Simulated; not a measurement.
Records of electronic-structure calculations.

The energy per atom of Ca3PbO (Pm-3m). Symmetry: Pm-3m, No. 221, cubic system. Conventional cell: a = 4.800 Å, b = 4.800 Å, c = 4.800 Å, α = 90.00°, β = 90.00°, γ = 90.00°. Nearest to Ca lie 2 O at 2.40 Å. Nearest to Pb lie 12 Ca at 3.39 Å. O has 6 Ca at 2.40 Å nearest. Farther neighbours and most contacts between anions are not listed. The calculation used plane-wave PAW DFT, PBEsol; relaxation of a reference phase for chemical potentials; PAW set soft_1, with cutoff 420 eV, 8×8×8 k-mesh, smearing width 0.05 eV, PAW set soft 1. The formation energy from Ca (fcc), Pb (fcc) and O (O2 molecule) is -1.633 eV/atom, the volume per atom, start and end is 22.76 and 22.12 Å³ and the cell vectors at the end, lengths are 4.800, 4.800, 4.800 Å. It took 1 run, 6.6 s in all on 4 threads of Arm Neoverse V2, shared host (the runs of this entry). The cell shrank by 2.8 % in volume. The energy per atom is on the program's own zero and has a meaning only in differences between runs alike.

[Hosts, paths, dates, database ids (printed as entryN), source tags and the programs' standing remarks are cut or masked in the printed files.]
